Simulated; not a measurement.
# Sn_Li (−1) in a 54-atom cell of LiF (Fm-3m), part 2 of 2

Aim: the structure, spin and electronic states of Sn_Li in LiF (Fm-3m) with charge −1. The model is a cell of 54 host atoms with 1 Li taken out and 1 Sn put in.

Plane-wave PAW DFT, PBEsol; relaxation and single points of a defect supercell at fixed charge in a uniform background.

So far: Set-up; Geometry, PBEsol.

## Step 3: Levels and charges at this geometry

Level of this step: plane-wave PAW DFT, PBEsol; single point of a charged defect supercell on the structure relaxed with PBEsol; PAW set soft_1.

Defect states can disperse in a cell of this size, so the energy is taken again at a 2×2×2 shifted mesh, on the relaxed structure. This run also reports how far each state near the gap is spread.

The sampling is now a 2×2×2 shifted mesh.

The input, qm1.point/input.yaml:

```yaml
crystal:
  checkpoint: "../qm1.relax.run"
  host: checkpoint
total_charge: -1
basis:
  ecutwfc: 420
  xc_grid: 2
hamiltonian:
  xc: pbesol
  pseudopotentials: { kind: paw, paw: { folder: soft_1 }, xc_functional: pbe }
kpoints:
  mp_grid: { grid: [2, 2, 2], shift: [0.5, 0.5, 0.5] }
scf:
  occupations: { method: fermi_dirac, width: 0.01 }
  max_iter: 80
output:
  forces: true
  eigenvalues: true
  charged_corrections:
    epsilon: 2.09
    static_epsilon: 9.46
    defect_position: [0.666667, 0.666667, 0.333333]
  eigenstates: { localisation: true }
  populations: true
  band_densities: [{ bands: [v1, v1] }, { bands: [c1, c1] }]
  write_density: true
  write_potential: true
  volumetric_format: npy
checkpoint:
  read: "../qm1.relax.run"
  write: "../qm1.point.run"
  compress: false
  write_wavefunctions: false
  write_every: 100000
```

Command:

```sh
$ dft run input.yaml --threads 4 --pin off --max-ram 7536MiB --backend cpu --events-out ev --progress --plain --runs-dir out
```

Numbers of over 12 decimals in the logs are rounded to 6 here.

The log of the run:

```text
[...]
crystal.checkpoint: the structure is that of <dir>, a `relax` run, at its step 13: its result, under pbesol at a charge of -1 e; 54 atoms read, 0 with a starting moment; crystal.structure_sha256 for this input is
[...]
Crystal: 54 atoms, lattice volume = 434.138 Å³
Basis set: ecut = 420 eV, 8441 PW (Γ), exchange–correlation on 120×120×120 points (8 copies of the dense FFT grid, shifted against one another)
Bands: 195, of which v1, the nominal top of the filled ones, is band 141 counted from 1 (140 counted from 0)
Symmetry: 1 space group operations
[...]
k-points: 4 of 8 (time reversal used)
[...]
Stability of the state it starts from, as read at its close in the unpolarized treatment: not read negative (Ritz values of 1 − χ₀K, real part plus size of imaginary part, from 1.1 to 1.2, by its mixing steps under no symmetry)
[...]
iter 1 solved again at ethr=9.52e-7 eV; its pass at ethr=3.10e-3 eV (dr2=2.69e-3 eV) is discarded
[...]
SCF iter   6: F=-32906.621792 eV  HF=-32906.621792 eV  |F-HF|=4.16e-8  |Δ(HF+E_count)|=   7.31e-8  Δρ=4.88e-6  dr2=6.93e-8  ethr=3.55e-11  ⟨swp⟩=15.2  Hψ=6305  notcnv=0
SCF 1 converged in 6 iterations: F = -32906.621792 eV  dr2 = 6.93e-8
[...]
SCF converged after 6 iterations
Free energy (F): -32906.621792 eV
[...]
Internal energy: -32906.621792 eV  (E = F + TS)
E sigma→0 (E₀):  -32906.621792 eV
Fermi energy:    9.148235 eV
[...]
--- Forces (eV/Å), atoms counted from 1 ---
  atom   1  Li    -0.00009876    -0.00064056    -0.01132408
  atom   2  F      0.00193515     0.00148808     0.00354164
  [... 25 atoms left out ...]
  atom  28  F     -0.01131863    -0.00750501    -0.02370710
  [... 3 atoms left out ...]
  atom  32  F     -0.00768904    -0.02405064    -0.00725319
  atom  33  Li     0.00188159     0.00180494     0.00207514
  atom  34  F      0.03165154    -0.01596023    -0.01137899
  [... 9 atoms left out ...]
  atom  44  F     -0.01976374    -0.00534545    -0.00861948
  atom  45  Li     0.00245404     0.00299415     0.00123218
  atom  46  F     -0.01541583     0.02760368    -0.01390509
  [... 2 atoms left out ...]
  atom  49  Li     0.00345138     0.00107759     0.00345163
  atom  50  F     -0.01436810    -0.01377619     0.03188184
  atom  51  Sn     0.04769599     0.05407183     0.04983522
  [... 3 atoms left out ...]
  max |Σ_I F_I| component: 2.66e-5 eV/Å
--- Charged-cell corrections in eV (Makov–Payne, q = -1.000 e, ε = 2.090 of the electrons, 9.460 with the ions) ---
[...]
E_corr1          = +1.314032  (monopole, q²α_M/2εL)
  F Makov-Payne    = n/a  (the rows are of the electrons' constant alone; dft place-levels tells what screens the charge)
[...]
--- Band table (eV) ---
[...]
[... further k-points left out ...]
--- Löwdin populations: 54 sites ---
  site symbol       q [e]
     0     Li      2.2240
     1      F      7.7225
  [... 25 atoms left out ...]
    27      F      7.7081
  [... 3 atoms left out ...]
    31      F      7.7077
    32     Li      2.2436
    33      F      7.6486
  [... 9 atoms left out ...]
    43      F      7.7085
    44     Li      2.2439
    45      F      7.6486
  [... 2 atoms left out ...]
    48     Li      2.2437
    49      F      7.6486
    50     Sn     14.0730
  [... 3 atoms left out ...]
  spilling = 0.005977 (of n_electrons = 282.000000)
--- Band densities, each state counted as filled ---
  window                                       electrons  max residual (eV)  cut levels
  bands: [v1, v1]                               2.000000            7.1e-10           0
  bands: [c1, c1]                               2.000000             8.2e-5           0
```

The job ended after 26 s (4 threads of Arm Neoverse V1, shared host; peak memory 1.8 GiB).

In the SCF lines HF is the Harris–Foulkes energy and dr2 the Hartree energy of the density residual, in eV; the loop may stop once dr2 is under the threshold and the program's other checks hold. Hψ counts applications of the Hamiltonian.

Under PBEsol at a 2×2×2 shifted mesh the largest force component on this structure is 0.05 eV/Å.

States next to the filling edge at the first k-point, on the run's own zero (eigenstates.tsv). The participation number counts the atoms that a state is spread over, of 54; bands count from 0.

```
spin  band  energy (eV)  occupation  participation  largest share on  share
both   135        1.800        2.00            7.8               F44   0.22
both   136        1.863        2.00            9.9               F42   0.16
both   137        1.891        2.00            8.6               F42   0.19
both   138        1.895        2.00            7.8               F18   0.25
both   139        4.646        2.00            5.3              Sn51   0.37
both   140        8.434        2.00            6.7              Sn51   0.35
both   141        9.901        0.00            7.4              Sn51   0.32
both   142        9.908        0.00            7.4              Sn51   0.32
both   143       11.229        0.00           43.3                F6   0.04
both   144       12.156        0.00           42.6               F52   0.04
both   145       12.291        0.00           43.2               F26   0.04
```

Under PBEsol at the first k-point of a 2×2×2 shifted mesh, the highest filled state is spread over 7 of 54 atoms, and the lowest empty one, 1.47 eV above it, is spread over 7 of 54 atoms.

Löwdin populations of the atoms near the centre, and their excess over far atoms of the same element, which can also hold differences between inequivalent host sites (the log counts sites from 0):

```
atom  distance from the centre (Å)  electrons  excess
Sn51                          0.44     14.073       -
 F50                          2.37      7.649  -0.074
 F46                          2.37      7.649  -0.074
 F34                          2.37      7.649  -0.074
 F32                          2.38      7.708  -0.015
 F44                          2.38      7.708  -0.014
 F28                          2.38      7.708  -0.015
Li45                          2.62      2.244   0.021
```

Smooth density of the highest filled band in the ac plane at fractional y = 0.667, through the centre, with atoms of Li and Sn within 0.45 Å of it.

Values in Å⁻³, 13 rows by 16 columns, each cell a mean:
```
0.00 0.00 0.00 0.00 0.00 0.00 0.00 0.00 0.00 0.00 0.00 0.00 0.00 0.00 0.00 0.00
0.00 0.00 0.00 0.00 0.00 0.00 0.00 0.00 0.00 0.00 0.00 0.00 0.00 0.00 0.00 0.00
0.00 0.00 0.00 0.00 0.00 0.00 0.00 0.00 0.00 0.00 0.00 0.00 0.00 0.00 0.00 0.00
0.00 0.00 0.00 0.00 0.00 0.00 0.00 0.00 0.00 0.00 0.01 0.01 0.00 0.00 0.00 0.00
0.00 0.00 0.00 0.00 0.00 0.00 0.00 0.00 0.00 0.01 0.02 0.02 0.01 0.00 0.00 0.00
0.00 0.00 0.00 0.00 0.00 0.00 0.00 0.00 0.00 0.02 0.06 0.07 0.05 0.02 0.00 0.00
0.00 0.00 0.00 0.00 0.00 0.00 0.01 0.01 0.02 0.01 0.04 0.11 0.12 0.06 0.02 0.00
0.00 0.00 0.00 0.00 0.00 0.00 0.01 0.03 0.07 0.06 0.03 0.06 0.11 0.12 0.06 0.01
0.01 0.01 0.00 0.00 0.00 0.01 0.01 0.03 0.09 0.16 0.12 0.07 0.03 0.08 0.07 0.03
0.00 0.00 0.00 0.00 0.00 0.00 0.00 0.01 0.04 0.11 0.17 0.11 0.03 0.01 0.02 0.02
0.00 0.00 0.00 0.00 0.00 0.00 0.00 0.00 0.01 0.03 0.07 0.08 0.05 0.01 0.00 0.00
0.00 0.00 0.00 0.00 0.00 0.00 0.00 0.00 0.00 0.01 0.02 0.02 0.02 0.01 0.00 0.00
0.00 0.00 0.00 0.00 0.00 0.00 0.00 0.00 0.00 0.00 0.00 0.00 0.00 0.00 0.00 0.00
```
Columns run along a (8.5 Å), rows up along c (8.5 Å). Atoms in or near the plane, at fractional coordinates: Li at (0.01, 0.99), Li at (0.02, 0.34), Li at (0.00, 0.67), Li at (0.33, 0.00), Li at (0.36, 0.34), Li at (0.32, 0.68), Li at (0.67, 0.02), Sn at (0.69, 0.36), Li at (0.68, 0.68).

Smooth density of the lowest empty band in the ac plane at fractional y = 0.667, through the centre, with atoms of Li and Sn within 0.45 Å of it.

Ten steps, logarithmic in the rise over the least value, from '0' (0.000 Å⁻³) to '9' (0.084 Å⁻³), each cell a mean:
```
320001000000000011011100
110000000000000000000000
000000000000000000000000
000000000000000000000000
000000001111110000000000
000000001122221221000000
000000120233443353000000
000000132244566554100000
000000001345677764221000
000000012356788876432110
000000012457899987643210
000000012457899998654421
000000012457899888765532
100000012356788777777642
431000011345777898788763
552000012234566589789876
532000001113444367799987
531000000012233467899987
642100000011123467899987
542100000011112456788876
432100000001111345677766
432100000000111134555554
221100000000000122344433
201100011000000121222221
```
Columns run along a (8.5 Å), rows up along c (8.5 Å). Atoms in or near the plane, at fractional coordinates: Li at (0.01, 0.99), Li at (0.02, 0.34), Li at (0.00, 0.67), Li at (0.33, 0.00), Li at (0.36, 0.34), Li at (0.32, 0.68), Li at (0.67, 0.02), Sn at (0.69, 0.36), Li at (0.68, 0.68).

Electrostatic potential energy in the ac plane at fractional y = 0.667, through the centre, with atoms of Li and Sn within 0.45 Å of it. With pseudopotentials it is smooth inside the atoms' cores, unlike the true potential.

Ten even steps from '0' (-28 eV) to '9' (9 eV), each cell a mean:
```
016999730169999633699973
336899975479999977899997
878999998889999999999999
999999999999999999999999
999999899999998899999999
799998668999996458999876
269997313799996104899851
037998300489997201699850
016999731389999632589983
557999976689999987799998
988999999899998999999999
999999999999987679999999
999999999999973235899998
689999867899961452499975
048999621489972698259962
005899720059995489527973
214899962048998446316996
766899986468999852237999
999999999889999997678999
999999999999999999999999
999999999999998899999999
899998767999986458999987
479998423799985014899863
038998500389996101699951
```
Columns run along a (8.5 Å; values clipped at the 3rd and 97th percentile), rows up along c (8.5 Å). Atoms in or near the plane, at fractional coordinates: Li at (0.01, 0.99), Li at (0.02, 0.34), Li at (0.00, 0.67), Li at (0.33, 0.00), Li at (0.36, 0.34), Li at (0.32, 0.68), Li at (0.67, 0.02), Sn at (0.69, 0.36), Li at (0.68, 0.68).

From the caveats of place-levels on the PBEsol run of this state at a 2×2×2 shifted mesh, each cut to its opening words:

- charge −1: its alignment with the host at atomic sites is doubtful: the cell is too small to show whether the defect's potential has decayed: take a larger one

## Step 4: Results

| Property | Result |
| --- | --- |
| charge | −1 |
| total moment | none, the run has no spin polarisation |
| energy gained in the first finished relaxation of this state as set up | 8.65 eV, from the randomly displaced start |
| largest displacement from the ideal sites | 0.55 Å |
| neighbours of Sn51 | F 2.22, F 2.22, F 2.22, F 2.64, F 2.64, F 2.64, Li 2.69, Li 2.69, Li 2.69 Å |
| correction by place-levels, image charge and alignment (PBEsol) | -0.36 eV |
| move of Sn51 off its site | 0.44 Å |
| highest filled state at the first k-point | spread over 7 of 54 atoms |
| lowest empty state at the first k-point | 1.47 eV above it, spread over 7 of 54 atoms |

What this shows: At charge −1 the cell relaxes by 8.65 eV from its start (a figure that depends in part on that start) in its first finished relaxation; after the last one (PBEsol) atoms stand up to 0.55 Å from the ideal sites; at the first k-point the highest filled state is spread over 7 of 54 atoms and the lowest empty one lies 1.47 eV above it. place-levels (PBEsol) holds charge −1 at 0 μB, and puts (0/−1) at 7.44 eV above the valence top, with a gap of 9.06 eV. The energy fell by 8.649 eV from the randomly displaced start; against the sites as typed, F34 ends farthest off, by 0.55 Å, once the mean shift is taken out. Against a neutral run at the same places, place-levels reads the difference in charge as narrow (0.91 Å where it is widest against the cell, wide from 1.20 Å); the carrier so read can be that of either run. Keep in mind: the images are only 8.5 Å apart; PBEsol makes the gap too small and tends to spread out bound carriers; spin–orbit coupling, which can matter with heavy atoms, is left out.

[Logs are printed without paths, hosts, clocks, repeated set-up lines and the standing remarks that a program may print on its own settings, such as how far it seeks lower states.]

[Hosts, paths, dates, database ids (printed as entryN), source tags and the programs' standing remarks are cut or masked in the printed files.]

[A defect's name tells the site on which it was built; relaxed atoms can leave that site.]

[For some hosts the program warned that the k-mesh of the response run may be too coarse for force constants and the static dielectric constant; such warnings are not shown here.]
